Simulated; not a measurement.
## Dielectric function and optical constants of MnF2

Aim: the dielectric function of MnF2, and the optical constants that follow from it.

Program: an electronic-structure code. Level of theory: DFT, PBE, plane-wave PAW, default files, scalar-relativistic, independent-particle optical response without local fields. Results are calculated unless marked as measured.

In doubt: warnings of the run leave room for a lower electronic state, so energies may not be the lowest and differences between runs may mislead.

### Step 1. The structure

It takes space group P4_2/mnm (No. 136, tetragonal). The conventional cell has a = 4.874 Å, b = 4.874 Å, c = 3.311 Å, α = 90.00°, β = 90.00°, γ = 90.00°. Mn has 6 F at 2.10 to 2.13 Å nearest. F has 3 Mn at 2.10 to 2.13 Å nearest. Farther neighbours and most contacts between anions are not listed.

### Step 2. Spectrum

The spectrum is a sum over vertical transitions between filled and empty bands at the fixed density, so many empty bands are needed.

input.yaml

```yaml
crystal:
  lattice:
    - [4.8738, 0.0, 0.0]
    - [0.0, 4.8738, 0.0]
    - [0.0, 0.0, 3.3107]
  atoms:
    - { symbol: Mn, position: [0.5, 0.5, 0.5], spin: 4.0 }
    - { symbol: Mn, position: [0.0, 0.0, 0.0], spin: 4.0 }
    - { symbol: F, position: [0.8053, 0.1947, 0.5] }
    - { symbol: F, position: [0.6947, 0.6947, 0.0] }
    - { symbol: F, position: [0.1947, 0.8053, 0.5] }
    - { symbol: F, position: [0.3053, 0.3053, 0.0] }
magnetization:
  spin_polarized: true
kpoints:
  mp_grid: { grid: [5, 5, 7] }
scf:
  occupations: { method: fermi_dirac, width: 0.05 }
hamiltonian:
  xc: pbe
  pseudopotentials: { kind: paw }
output:
  optics:
    e_range: [0, 20]
    de: 0.05
    sigma: 0.15
    nscf_kmesh: { grid: [6, 6, 6] }
    bands: { spectra_wanted_up_to: 20 }
```

Launch:

```sh
dft run input.yaml --threads 4 --pin off --max-ram 8192MiB --backend cpu --events-out ev --progress --plain --runs-dir out
```

Numbers of over 12 decimals in the logs are rounded to 6 here.

Log:

```text
Engine: dft, x86_64-unknown-linux-gnu
Pseudopotentials: kind: paw
Pseudopotential: Mn, paw, valence charge 15, recommended cutoff 420 eV (normal), Mn.paw
Pseudopotential: F, paw, valence charge 7, recommended cutoff 420 eV (normal), F.paw
Functional definition: PBE
  parameter kappa = 0.804
  parameter beta = 0.066725
  exchange = pbe_x(kappa = kappa, mu = beta*pi^2/3)
  correlation = pbe_c(beta = beta)
Crystal: 6 atoms, lattice volume = 78.642 Å³
Basis set: ecut = 420 eV, 1519 PW (Γ)
Bands: 40, of which v1, the nominal top of the filled ones, is band 29 counted from 1 (28 counted from 0)
Symmetry: 16 space group operations
Space group: P42/mnm (ITA 136), of the structure as read, at distance tolerance 4.3e-5 Å
Magnetic group: BNS 136.495 (UNI 1155), of the structure as read, at distance tolerance 4.3e-5 Å
k-points: 24 of 175
Non-local potential: Mn, projectors of the file, l = 0: 3, l = 1: 2, l = 2: 3, l = 3: 1
Non-local potential: F, projectors of the file, l = 0: 2, l = 1: 2, l = 2: 1
PAW form: soft (Blöchl's): semilocal exchange-correlation on the pseudo side does not see the compensation charge
PAW one-centre angular grid: Mn, 590 points (default); XC on 64 Gauss nodes
PAW one-centre angular grid: F, 110 points (default); XC on 64 Gauss nodes
Initial density: superposition of atomic densities (chi_scale 0.1, normalization cell, long waves kept (reshape's long-wave potential 0.01 eV rms))
Starting moments: Σ|m| = 8 μB on 2 of 6 sites
Initial wavefunctions: pseudopotential atomic-orbital guess
Functional: x = pbe(κ = 0.804, μ = 0.219515), c = pbe(β = 0.066725)
SCF iter   1: F=—  HF=-11043.816565 eV  |F-HF|=—  |Δ(HF+E_count)|=         —  Δρ=1.87e-1 (↑1.79e-1 ↓1.87e-1)  dr2=9.50e1  dr2_m=3.78e-1  M=7.729 μB ∫|m|=7.729 μB  β_m=0.30  ethr=3.10e-3  ⟨swp⟩=5.5  Hψ=6978  notcnv=0  defer=1
Mixer restart at iter 1: flushing history
preconditioner: auto → Kerker (q_TF=auto, 2.593 Å⁻¹)  [metal: Δε(μ)=0.003 eV  Ē_g=11.705 eV  σ=0.050 eV  W_gap=0.01  n_scr=22 (ndim 8)  ℏωp=27.1 eV  f_vac=0.063  D(μ)=13.78/eV (n_scr^D=232)]
spin=Collinear: Kerker preconditioning applied to the charge; magnetization (m = ρ↑ − ρ↓) channel mixes plain (no charge-response kernel on spin).
SCF iter   2: F=—  HF=-11036.457013 eV  |F-HF|=—  |Δ(HF+E_count)|=    7.36e0  Δρ=1.03e-1 (↑1.03e-1 ↓3.79e-2)  dr2=6.71e0  dr2_m=3.15e0  M=10.000 μB ∫|m|=10.000 μB  β_m=0.33  ethr=3.10e-3  ⟨swp⟩=3.7  Hψ=4815  notcnv=0  defer=118
preconditioner: auto → Resta (q_TF=auto, 2.593 Å⁻¹)  ε∞=5.2  [insulator: Δε(μ)=1.098 eV  Ē_g=13.279 eV  σ=0.050 eV  W_gap=1.00  n_scr=22 (ndim 8)  ℏωp=27.1 eV  f_vac=0.057  D(μ)=0.00/eV (n_scr^D=0)  ε∞_Penn≈5.2]
spin=Collinear: Resta preconditioning applied to the charge; magnetization (m = ρ↑ − ρ↓) channel mixes plain (no charge-response kernel on spin).
SCF iter   3: F=—  HF=-11034.861931 eV  |F-HF|=—  |Δ(HF+E_count)|=    1.60e0  Δρ=5.74e-2 (↑5.74e-2 ↓2.77e-2)  dr2=2.29e0  dr2_m=1.09e0  M=10.000 μB ∫|m|=10.000 μB  β_m=0.54  ethr=3.10e-3  ⟨swp⟩=2.3  Hψ=2931  notcnv=0  defer=162
SCF iter   4: F=—  HF=-11033.896243 eV  |F-HF|=—  |Δ(HF+E_count)|=   9.66e-1  Δρ=9.13e-3 (↑8.44e-3 ↓9.13e-3)  dr2=1.54e-1  dr2_m=5.92e-3  M=10.000 μB ∫|m|=10.001 μB  β_m=0.75  ethr=3.10e-3  ⟨swp⟩=2.6  Hψ=3618  notcnv=0  defer=160
SCF iter   5: F=—  HF=-11033.946750 eV  |F-HF|=—  |Δ(HF+E_count)|=         —  Δρ=3.49e-3 (↑3.15e-3 ↓3.49e-3)  dr2=2.23e-2  dr2_m=1.07e-3  M=10.000 μB ∫|m|=10.001 μB  β_m=0.75  ethr=2.66e-4  ⟨swp⟩=3.2  Hψ=3852  notcnv=0  defer=150
Mixer restart at iter 5: flushing history
SCF iter   6: F=—  HF=-11033.952004 eV  |F-HF|=—  |Δ(HF+E_count)|=   5.25e-3  Δρ=1.65e-3 (↑1.65e-3 ↓1.05e-3)  dr2=3.83e-3  dr2_m=5.67e-4  M=10.000 μB ∫|m|=10.001 μB  β_m=0.82  ethr=3.84e-5  ⟨swp⟩=2.5  Hψ=3594  notcnv=0  defer=150
SCF iter   7: F=—  HF=-11033.953549 eV  |F-HF|=—  |Δ(HF+E_count)|=   1.54e-3  Δρ=8.00e-4 (↑8.00e-4 ↓7.05e-4)  dr2=1.62e-3  dr2_m=3.73e-5  M=10.000 μB ∫|m|=10.001 μB  β_m=0.85  ethr=6.61e-6  ⟨swp⟩=2.0  Hψ=3593  notcnv=0  defer=150
SCF iter   8: F=—  HF=-11033.954344 eV  |F-HF|=—  |Δ(HF+E_count)|=   7.94e-4  Δρ=1.91e-4 (↑1.72e-4 ↓1.91e-4)  dr2=1.65e-4  dr2_m=6.33e-7  M=10.000 μB ∫|m|=10.001 μB  β_m=0.92  ethr=2.79e-6  ⟨swp⟩=2.4  Hψ=3336  notcnv=0  defer=150
SCF iter   9: F=—  HF=-11033.954487 eV  |F-HF|=—  |Δ(HF+E_count)|=   1.44e-4  Δρ=1.01e-4 (↑1.01e-4 ↓4.50e-5)  dr2=8.01e-6  dr2_m=9.79e-7  M=10.000 μB ∫|m|=10.001 μB  β_m=0.96  ethr=2.84e-7  ⟨swp⟩=2.0  Hψ=2750  notcnv=0  defer=150
SCF iter  10: F=—  HF=-11033.954490 eV  |F-HF|=—  |Δ(HF+E_count)|=   3.01e-6  Δρ=1.51e-5 (↑1.51e-5 ↓1.12e-5)  dr2=3.72e-7  dr2_m=1.55e-8  M=10.000 μB ∫|m|=10.001 μB  β_m=0.95  ethr=1.38e-8  ⟨swp⟩=2.3  Hψ=2857  notcnv=0  defer=150
SCF iter  11: F=—  HF=-11033.954490 eV  |F-HF|=—  |Δ(HF+E_count)|=   2.06e-7  Δρ=9.12e-6 (↑9.12e-6 ↓6.32e-6)  dr2=9.34e-8  dr2_m=5.00e-9  M=10.000 μB ∫|m|=10.001 μB  β_m=0.92  ethr=6.41e-10  ⟨swp⟩=2.0  Hψ=3214  notcnv=0  defer=150
SCF iter  12: F=—  HF=-11033.954490 eV  |F-HF|=—  |Δ(HF+E_count)|=   5.10e-8  Δρ=2.00e-6 (↑2.00e-6 ↓1.48e-6)  dr2=6.18e-9  dr2_m=1.39e-10  M=10.000 μB ∫|m|=10.001 μB  β_m=0.96  ethr=1.61e-10  ⟨swp⟩=2.0  Hψ=2704  notcnv=0  defer=150
SCF iter  13: F=—  HF=-11033.954490 eV  |F-HF|=—  |Δ(HF+E_count)|=   8.84e-9  Δρ=2.12e-7 (↑1.92e-7 ↓2.12e-7)  dr2=1.18e-10  dr2_m=6.23e-13  M=10.000 μB ∫|m|=10.001 μB  β_m=0.98  ethr=1.06e-11  ⟨swp⟩=2.0  Hψ=2766  notcnv=0  defer=150
SCF iter  14: F=—  HF=-11033.954490 eV  |F-HF|=—  |Δ(HF+E_count)|=  2.51e-10  Δρ=3.20e-8 (↑3.20e-8 ↓2.92e-8)  dr2=2.45e-12  dr2_m=6.23e-14  M=10.000 μB ∫|m|=10.001 μB  β_m=0.99  ethr=1.00e-12  ⟨swp⟩=2.1  Hψ=2358  notcnv=0  defer=150
SCF iter  15: F=-11033.954490 eV  HF=-11033.954490 eV  |F-HF|=7.28e-12  |Δ(HF+E_count)|=  1.09e-11  Δρ=8.14e-9 (↑4.89e-9 ↓8.14e-9)  dr2=7.28e-14  dr2_m=3.55e-15  M=10.000 μB ∫|m|=10.001 μB  ethr=1.00e-12  ⟨swp⟩=7.4  Hψ=6313  notcnv=0
SCF 1 converged in 15 iterations: F = -11033.954490 eV  dr2 = 7.28e-14
  greatest PAW one-centre occupation: 1.005 electrons in one spin orbital (limit 2), on the Mn atom at site 1 (counted from 0), in its partial waves of l = 1
WARN: an SCF from antiferromagnetic starting moments (-4.66, 4.66, 0.00, 0.00, 0.00, 0.00 Bohr magnetons, atom by atom) was not made, by what the run has read of turns of its moments that order reads lower: the deck asks for what bars it, or types moments that do (magnetization.spin_polarized, in the input reference, names some of the keys), or the run goes by scf.lower_state_search: light, the default, which as a rule tries one only behind a close that has lost an order of both signs, or on which an open d or half-filled 4f shell of a PAW file has lost a moment that was set nearer to Hund's than to what is left; [rest of the remark cut]
NSCF: frozen V_eff on 40 k-points
output.optics: what the bands over the 78 summed would add to eps1, eps2 and the energy-loss function is held between a lower and an upper bound (6 Lanczos steps). eps1, eps2 and their loss function (loss_summed_bands) are given on every row as the summed bands alone make them. Along an axis, on a row where the two bounds hold the loss function to about 1 % of the greater of itself and 0.5 % of |1/eps|, its cell (loss_completed) is given, with the completed eps1 and eps2 that it is formed of (a cell that is left empty reads nan in the table and null in the record). The two bounds hold it so along every axis on all 401 rows up to 20.000 eV. [rest of the remark cut]
SCF converged after 15 iterations
Magnetization: 10.0000 μB (34.0000 up, 24.0000 down)
Absolute magnetization: 10.0010 μB (∫|ρ↑−ρ↓|, with the PAW one-centre terms)
Spin contamination: 0.0064 ħ² per cell (⟨S²⟩ above its minimum at these occupations)
Per-site moments (μB) at R_I (Å): [(4.187232, 0.868027), (4.187232, 0.868027), (0.104114, 0.868027), (0.104114, 0.868027), (0.104114, 0.868027), (0.104114, 0.868027)]
Free energy (F): -11033.954490 eV
Harris-Foulkes:  -11033.954490 eV  (|F-HF|=7.28e-12)
Internal energy: -11033.954490 eV  (E = F + TS)
E sigma→0 (E₀):  -11033.954490 eV
Entropy (-TS):   -0.000000 eV (-0.000 meV/atom)
Fermi energy:    7.947223 eV
--- Per-component energies (eV) ---
  E_band       = -815.513685
  E_kinetic    = 1422.571475
  E_local      = -7233.013399  (includes V_loc(G=0)·N_el)
  E_nonlocal   = 808.512978
  E_hartree    = 2883.540883
  E_xc         = -538.458472
  E_vxc        = -689.066837  (∫ρ·V_xc dr)
  E_paw        = -3422.108558  (= ΣΔE_a)
  E_vpaw       = -891.607829  (= ΣTr[D̂ρ^β])
  E_aug_tail   = 0.008171  (compensation charges beyond the density's cutoff)
  E_ewald      = -4955.007567
  E_smearing   = -0.000000  (= −TS)
  E_closure    = 0.000000  (closes the sum)
  Σ components = -11033.954490   (vs F -11033.954490, Δ=0.00e0)
--- Band table (eV; the first three rows and the last of 48) ---
  k-point 0 ↑: bands = [... 25 lower, 4.9762, 5.0315, 5.1105, 5.1105, 5.6152, 5.8194, 6.8235, 6.8235, ... 7 higher]
  k-point 1 ↑: bands = [... 25 lower, 5.0132, 5.0178, 5.1802, 5.1802, 5.7492, 5.7581, 6.6627, 6.6627, ... 7 higher]
  k-point 2 ↑: bands = [... 25 lower, 5.0798, 5.1579, 5.3439, 5.3439, 5.5902, 6.0221, 6.3695, 6.3695, ... 7 higher]
  k-point 23 ↓: bands = [... 25 lower, 9.5236, 9.5627, 9.7176, 9.7223, 9.7703, 10.2422, 10.3666, 10.6989, ... 7 higher]
```

Wall time 1.7 min (4 threads of Intel Xeon at 2.50GHz (Skylake/Cascade Lake), shared host); peak memory 1.9 GiB; 5.5 min of CPU time.

Numbers from this step:

```
magnetization                                                                                                                                       : 10.000 μB
absolute magnetization                                                                                                                              : 10.00 μB
site moments                                                                                                                                        : 4.187, 4.187, 0.1041, 0.1041, 0.1041, 0.1041 μB
electronic dielectric constant ε∞, mean over x, y and z (by symmetry where fewer were run)                                                          : 2.673
absorption onset, first axis (α over 10⁴ cm⁻¹, or the direct gap if that lies higher)                                                               : 3.013 eV
main peak of Im epsilon, first axis                                                                                                                 : 7.872 eV
photocurrent from vertical transitions in a film 500 nm thick on a perfect mirror (two passes), AM1.5G, no front reflection, all carriers collected : 8.378 mA/cm²
least direct gap on the mesh                                                                                                                        : 1.105 eV
bands summed                                                                                                                                        : 78
spectra valid up to                                                                                                                                 : 34.96 eV
program's estimate of the k-sum error in Im epsilon                                                                                                 : 0.08 %
electrons in the f-sum                                                                                                                              : 26.50
```

The Im ε has structure finer than the step of the table below, so its rows give means over 1 eV, whole bins alone (the curve runs from 0 to 20 eV). Peaks (eV: height): E ∥ x or y 7.8: 2.69, 8.9: 2.67, 12.9: 1.42, 17.9: 1.29; E ∥ z 7.2: 2.94, 8.7: 4.66, 13.3: 1.62.

Table of Im ε by photon energy; means over each step:

```
photon energy (eV)  E ∥ x or y    E ∥ z
                 1     0.00358  0.00282
                 2      0.0398   0.0553
                 3       0.127    0.155
                 4       0.313    0.261
                 5       0.340    0.323
                 6       0.403    0.387
                 7        1.54     2.00
                 8        2.29     2.37
                 9        2.27     3.46
                10        1.45     1.35
                11        1.15    0.993
                12        1.21     1.21
                13        1.36     1.49
                14        1.25     1.50
                15       0.988     1.24
                16        1.05    0.988
                17        1.18     1.07
                18        1.27     1.18
                19        1.16     1.04
```

Table of Re ε by photon energy:

```csv
photon energy (eV),E ∥ x or y,E ∥ z
0.0,2.63,2.75
0.5,2.64,2.76
1.0,2.66,2.78
1.5,2.70,2.83
2.0,2.74,2.89
2.5,2.78,2.92
3.0,2.88,2.95
3.5,2.92,3.00
4.0,2.89,3.04
4.5,2.89,3.08
5.0,2.94,3.16
5.5,3.07,3.31
6.0,3.32,3.62
6.5,3.83,4.28
7.0,3.62,4.65
7.5,3.46,3.09
8.0,2.38,2.82
8.5,2.47,3.87
9.0,1.51,0.823
9.5,1.34,0.403
10.0,1.42,0.655
10.5,1.41,1.24
11.0,1.49,1.42
11.5,1.68,1.68
12.0,1.66,1.77
12.5,1.70,1.73
13.0,1.46,1.63
13.5,1.38,1.36
14.0,1.31,1.31
14.5,1.19,1.09
15.0,1.25,0.841
15.5,1.45,1.10
16.0,1.40,1.02
16.5,1.44,1.23
17.0,1.44,1.33
17.5,1.29,1.17
18.0,1.18,1.12
18.5,1.05,0.959
19.0,0.982,0.943
19.5,0.924,0.931
20.0,0.872,0.966
```

[end of part 1 of 2]

[Logs are printed without paths, hosts, clocks, repeated set-up lines and the standing remarks that a program may print on its own settings, such as how far it seeks lower states.]

[Hosts, paths, dates, database ids (printed as entryN), source tags and the programs' standing remarks are cut or masked in the printed files.]
